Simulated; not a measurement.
# GaN (F-43m): H_N, q = −1, part 3 of 3

Wanted: the geometry of H_N at charge −1 in GaN (F-43m), and the states that it brings. We take a cell of 54 host atoms with 1 N taken out and 1 H put in.

Plane-wave PAW DFT, PBE; relaxation and single points of a defect supercell at fixed charge in a uniform background.

So far: Set-up; Geometry, PBE; Levels and charges at this geometry.

## (4) One more run at this charge

Level of this step: plane-wave PAW DFT, PBE; relaxation of a defect supercell at fixed charge, one choice changed; PAW set soft_1.

The first relaxation is repeated from another random start, with a change in its input.

qm1_M1.try0/input.yaml

```yaml
crystal:
  lattice:
    - [0.0, 2.27442012, 2.27442012]
    - [2.27442012, 0.0, 2.27442012]
    - [2.27442012, 2.27442012, 0.0]
  atoms:
    - { symbol: Ga, position: [0.0, 0.0, 0.0] }
    - { symbol: "N", position: [0.25, 0.25, 0.25] }
  supercell: [3, 3, 3]
  defects: [{ substitution: { at: 27, symbol: H } }]
total_charge: -1
basis:
  ecutwfc: 420
  xc_grid: 2
hamiltonian:
  xc: pbe
  pseudopotentials: { kind: paw, paw: { folder: soft_1 } }
kpoints:
  mp_grid: { grid: [1, 1, 1] }
magnetization:
  spin_polarized: true
  initial_magnetization: 1
  spin_locking: { lock_magnetization: hard }
scf:
  occupations: { method: fermi_dirac, width: 0.01 }
  max_iter: 100
output:
  forces: true
  charged_corrections:
    epsilon: 6.0
    static_epsilon: 10.56
    defect_position: [0.416667, 0.416667, 0.416667]
relax:
  f_tol: 0.01
  max_steps: 40
  random_displacement: { amplitude: 0.2, seed: 7923 }
```

The run is started by

```bash
> dft run input.yaml --threads 4 --pin off --max-ram 7536MiB --backend cpu --events-out ev --progress --plain --runs-dir out
```

Numbers of over 12 decimals in the logs are rounded to 6 here.

The log of the run:

```text
[...]
Crystal: 54 atoms, lattice volume = 635.339 Å³
Basis set: ecut = 420 eV, 12387 PW (Γ), exchange–correlation on 144×144×144 points (8 copies of the dense FFT grid, shifted against one another)
Bands: 296, of which v1, the nominal top of the filled ones, is band 242 counted from 1 (241 counted from 0)
Symmetry: 1 space group operations
k-points: 1
[...]
Starting moments: Σ|m| = 1 μB on 54 of 54 sites
[...]
SCF iter   1: F=—  HF=-112143.978621 eV  |F-HF|=—  |Δ(HF+E_count)|=         —  Δρ=5.50e-2 (↑5.33e-2 ↓5.50e-2)  dr2=7.39e1  dr2_m=6.75e-2  M=1.000 μB ∫|m|=1.039 μB  β_m=0.30  ethr=3.10e-3  ⟨swp⟩=6.0  Hψ=2000  notcnv=0  defer=4
[...]
SCF iter  12: F=-112124.749110 eV  HF=-112124.749110 eV  |F-HF|=5.06e-8  |Δ(HF+E_count)|=   4.16e-7  Δρ=2.09e-6 (↑2.09e-6 ↓1.92e-6)  dr2=1.05e-7  dr2_m=1.82e-9  M=1.000 μB ∫|m|=1.144 μB  ethr=5.18e-10  ⟨swp⟩=3.0  Hψ=1562  notcnv=0
SCF 1 converged in 12 iterations: F = -112124.749110 eV  dr2 = 1.05e-7
[...]
relax step   1: F+E_penalty+E_count = -112124.74911010 eV  Δ(F+E_penalty+E_count) = +0.000e0 eV  max|allowed force component| = 7.766e0 eV/Å  Δτ_max = 0.0000 Å  (12 SCF iters, dr2 threshold 2.50e-6 eV, accepted)
[...]
relax step   2: F+E_penalty+E_count = -112138.13827530 eV  Δ(F+E_penalty+E_count) = -1.339e1 eV  max|allowed force component| = 4.339e0 eV/Å  Δτ_max = 0.1982 Å  (8 SCF iters, dr2 threshold 1.00e-4 eV, accepted)
[...]
relax step   5: F+E_penalty+E_count = -112143.78413552 eV  Δ(F+E_penalty+E_count) = -1.024e-1 eV  max|allowed force component| = 4.950e-1 eV/Å  Δτ_max = 0.2000 Å  (6 SCF iters, dr2 threshold 2.83e-5 eV, accepted)
[...]
relax step  10: F+E_penalty+E_count = -112144.08661011 eV  Δ(F+E_penalty+E_count) = -1.191e-2 eV  max|allowed force component| = 1.120e-1 eV/Å  Δτ_max = 0.1270 Å  (5 SCF iters, dr2 threshold 3.14e-5 eV, accepted)
[...]
relax step  15: F+E_penalty+E_count = -112144.09711420 eV  Δ(F+E_penalty+E_count) = -6.342e-5 eV  max|allowed force component| = 7.448e-3 eV/Å  Δτ_max = 0.0178 Å  (6 SCF iters, accepted)
NSCF: frozen V_eff on 1 k-points
[...]
SCF converged after 6 iterations
[...]
Magnetization: 1.0000 μB (242.0000 up, 241.0000 down)
Absolute magnetization: 1.0804 μB (∫|ρ↑−ρ↓|, with the PAW one-centre terms)
[...]
Per-site moments (μB) at R_I (Å): [(0.00586445, 0.811770), (0.012928, 0.810836), (0.00148436, 0.810824), [... 51 left out ...]
Free energy (F): -112144.097114 eV
[...]
Internal energy: -112144.097114 eV  (E = F + TS)
E sigma→0 (E₀):  -112144.097114 eV
Fermi energy:    11.090177 (↑ 11.706865, ↓ 10.679712) eV
[...]
--- Forces (eV/Å), atoms counted from 1 ---
  atom   1  Ga     0.00093811     0.00127163     0.00163840
  atom   2  N      0.00018897     0.00016191     0.00026541
  [... 9 atoms left out ...]
  atom  12  N      0.00094813     0.00037540     0.00150361
  [... 3 atoms left out ...]
  atom  16  N      0.00018640    -0.00015933     0.00131778
  [... 7 atoms left out ...]
  atom  24  N     -0.00000115    -0.00020439     0.00193099
  [... 2 atoms left out ...]
  atom  27  Ga     0.00615095     0.00686146    -0.00182396
  atom  28  H      0.00003623     0.00024810     0.00240296
  atom  29  Ga    -0.00721052    -0.00744687    -0.00286543
  [... 3 atoms left out ...]
  atom  33  Ga    -0.00575456     0.00636503    -0.00593003
  atom  34  N     -0.00142710     0.00026165    -0.00023485
  [... 5 atoms left out ...]
  atom  40  N     -0.00027066     0.00003485     0.00120999
  [... 4 atoms left out ...]
  atom  45  Ga     0.00644823    -0.00598179    -0.00507728
  [... 9 atoms left out ...]
  max |Σ_I F_I| component: 1.94e-4 eV/Å
--- Charged-cell corrections in eV (Makov–Payne, q = -1.000 e, ε = 10.560) ---
[...]
E_corr1          = +0.229067  (monopole, q²α_M/2εL)
[...]
--- Band table (eV) ---
[...]
--- Relaxed structure (15 steps of the walk, 15 accepted, 0 SCFs on fresh bases) ---
  F+E_penalty+E_count = -112144.09711420 eV   max|allowed force component| = 7.448e-3 eV/Å
  atoms:
    - { symbol: Ga, position: [0.003847, 0.003035, -0.005733] }
    - { symbol: N, position: [0.085546, 0.084734, 0.080712] }
[...]
- { symbol: N, position: [0.077282, 0.422461, 0.753574] }
[...]
- { symbol: N, position: [0.094381, 0.746212, 0.411399] }
[...]
- { symbol: N, position: [0.423281, 0.076451, 0.753587] }
[...]
- { symbol: Ga, position: [0.323910, 0.323093, 0.334434] }
    - { symbol: H, position: [0.312246, 0.311429, 0.519856] }
    - { symbol: Ga, position: [0.323929, 0.323100, 0.681945] }
    [... 3 atoms left out ...]
    - { symbol: Ga, position: [0.351092, 0.654486, 0.328904] }
    - { symbol: N, position: [0.421373, 0.750515, 0.413205] }
    [... 5 atoms left out ...]
    - { symbol: N, position: [0.747026, 0.093563, 0.411401] }
    [... 4 atoms left out ...]
    - { symbol: Ga, position: [0.655293, 0.350271, 0.328911] }
    [... 9 atoms left out ...]
```

It took 2.6 min on 4 threads of Arm Neoverse V1, shared host; peak memory 1.4 GiB; 10 min of CPU time.

The change under test: another random start. Keys that steer the run, such as step limits, occupations and the start, can differ too, as the input shows.

The steps of the relaxation:

```
step  energy less that of the first step (eV)  largest force component (eV/Å)
   1                                   0.0000                          7.7662
   2                                 -13.3892                          4.3393
   3                                 -18.3713                          1.1029
   4                                 -18.9326                          0.6614
   5                                 -19.0350                          0.4950
   6                                 -19.1273                          0.2341
   7                                 -19.2009                          0.2126
   8                                 -19.2698                          0.1965
   9                                 -19.3256                          0.1915
  10                                 -19.3375                          0.1120
  11                                 -19.3439                          0.0504
  12                                 -19.3456                          0.0932
  13                                 -19.3476                          0.0292
  14                                 -19.3479                          0.0120
  15                                 -19.3480                          0.0074
```

The atoms that moved most (Å, from the sites as typed, ahead of the random displacement, the mean shift of all atoms taken out):

```
atom      dx      dy      dz  length
 H28   0.000   0.000  -1.429   1.429
Ga27  -0.048  -0.048  -0.133   0.149
Ga29   0.048   0.048  -0.133   0.149
Ga45   0.099  -0.099   0.039   0.146
Ga33  -0.099   0.099   0.039   0.146
 N16  -0.048   0.048   0.051   0.085
 N40   0.048  -0.048   0.051   0.085
 N24  -0.009   0.078  -0.001   0.078
```

With the change (another random start) the relaxation ends 0.000 eV above the first, level with it.

From the caveats of place-levels on the PBE run of this state at a 2×2×2 shifted mesh, each cut to its opening words:

- charge −1 (1 μB): it parts from the run at its places by a charge that spreads by about 1.9 Å along one vector (1.4 Å or more is wide), by its potential at epsilon 6, taken for [...]
- charge −1 (1 μB): a band-filling correction moves a carrier to the host's band edge, which changes its energy by -0.780 eV
- charge −1 (1 μB): the host's ions (past the first shell or, of a walk that freed a part, those that it held) aren't shown at rest: they stand up to 0.084 Å off their sites, 0.39 [...]
- charge −1 (1 μB): its moments are held at its close (magnetization.spin_locking), by a field of 0.264 eV a Bohr magneton, and its energy and levels are of the state that this [...]

The relaxation ends 358 meV an atom lower than the displaced start, with a largest force component of 0.0074 eV/Å.

## (5) Summary of results

| Item | Value |
| --- | --- |
| charge | −1 |
| total moment | 1.00 μB, locked in the input |
| energy gained in the first finished relaxation of this state as set up | 2.29 eV, from the randomly displaced start |
| largest displacement from the ideal sites | 1.43 Å |
| neighbours of H28 | Ga 1.68, Ga 1.68, N 2.50, N 2.50, N 2.50, N 2.50, Ga 2.53, Ga 2.53 Å |
| move of H28 off its site | 1.43 Å |
| states at the filling edge | highest filled above lowest empty |

What this shows: At charge −1 the cell relaxes by 2.29 eV from its start (a figure that depends in part on that start) in its first finished relaxation; after the last one (PBE) atoms stand up to 1.43 Å from the ideal sites. place-levels (PBE) holds charge −1 at 1 μB, and puts (+1/−1) at 1.63 eV (with band filling) above the valence top, with a gap of 1.54 eV. The energy fell by 2.287 eV from the randomly displaced start; against the sites as typed, H28 ends farthest off, by 1.43 Å, once the mean shift is taken out. H28 ends 1.43 Å from where it was put, so the defect's name tells the start alone. Against a neutral run at the same places, place-levels reads the difference in charge as wide (1.86 Å where it is widest against the cell, wide from 1.36 Å); the carrier so read can be that of either run. Under PBE at a 2×2×2 shifted mesh, the highest filled level lies above the lowest empty one, over k-points or spin channels, under a smearing of 0.01 eV. Under PBE at a 2×2×2 shifted mesh, the place-levels run that reads this state adds a band-filling term of -0.78 eV, which it does where it finds carriers beyond a band edge of the host. Under PBE the spin or a carrier reads as spread out; as far as it is, those hyperfine couplings shrink as the cell grows and aren't those of a centre alone. With the change (another random start) the relaxation ends 0.000 eV above the first, level with it. Keep in mind: PBE makes the gap too small and tends to spread out bound carriers; force components of up to 0.62 eV/Å remain in a run at the final settings.

[Logs are printed without paths, hosts, clocks, repeated set-up lines and the standing remarks that a program may print on its own settings, such as how far it seeks lower states.]

[Hosts, paths, dates, database ids (printed as entryN), source tags and the programs' standing remarks are cut or masked in the printed files.]

[A defect's name tells the site on which it was built; relaxed atoms can leave that site.]

[For some hosts the program warned that the k-mesh of the response run may be too coarse for force constants and the static dielectric constant; such warnings are not shown here.]
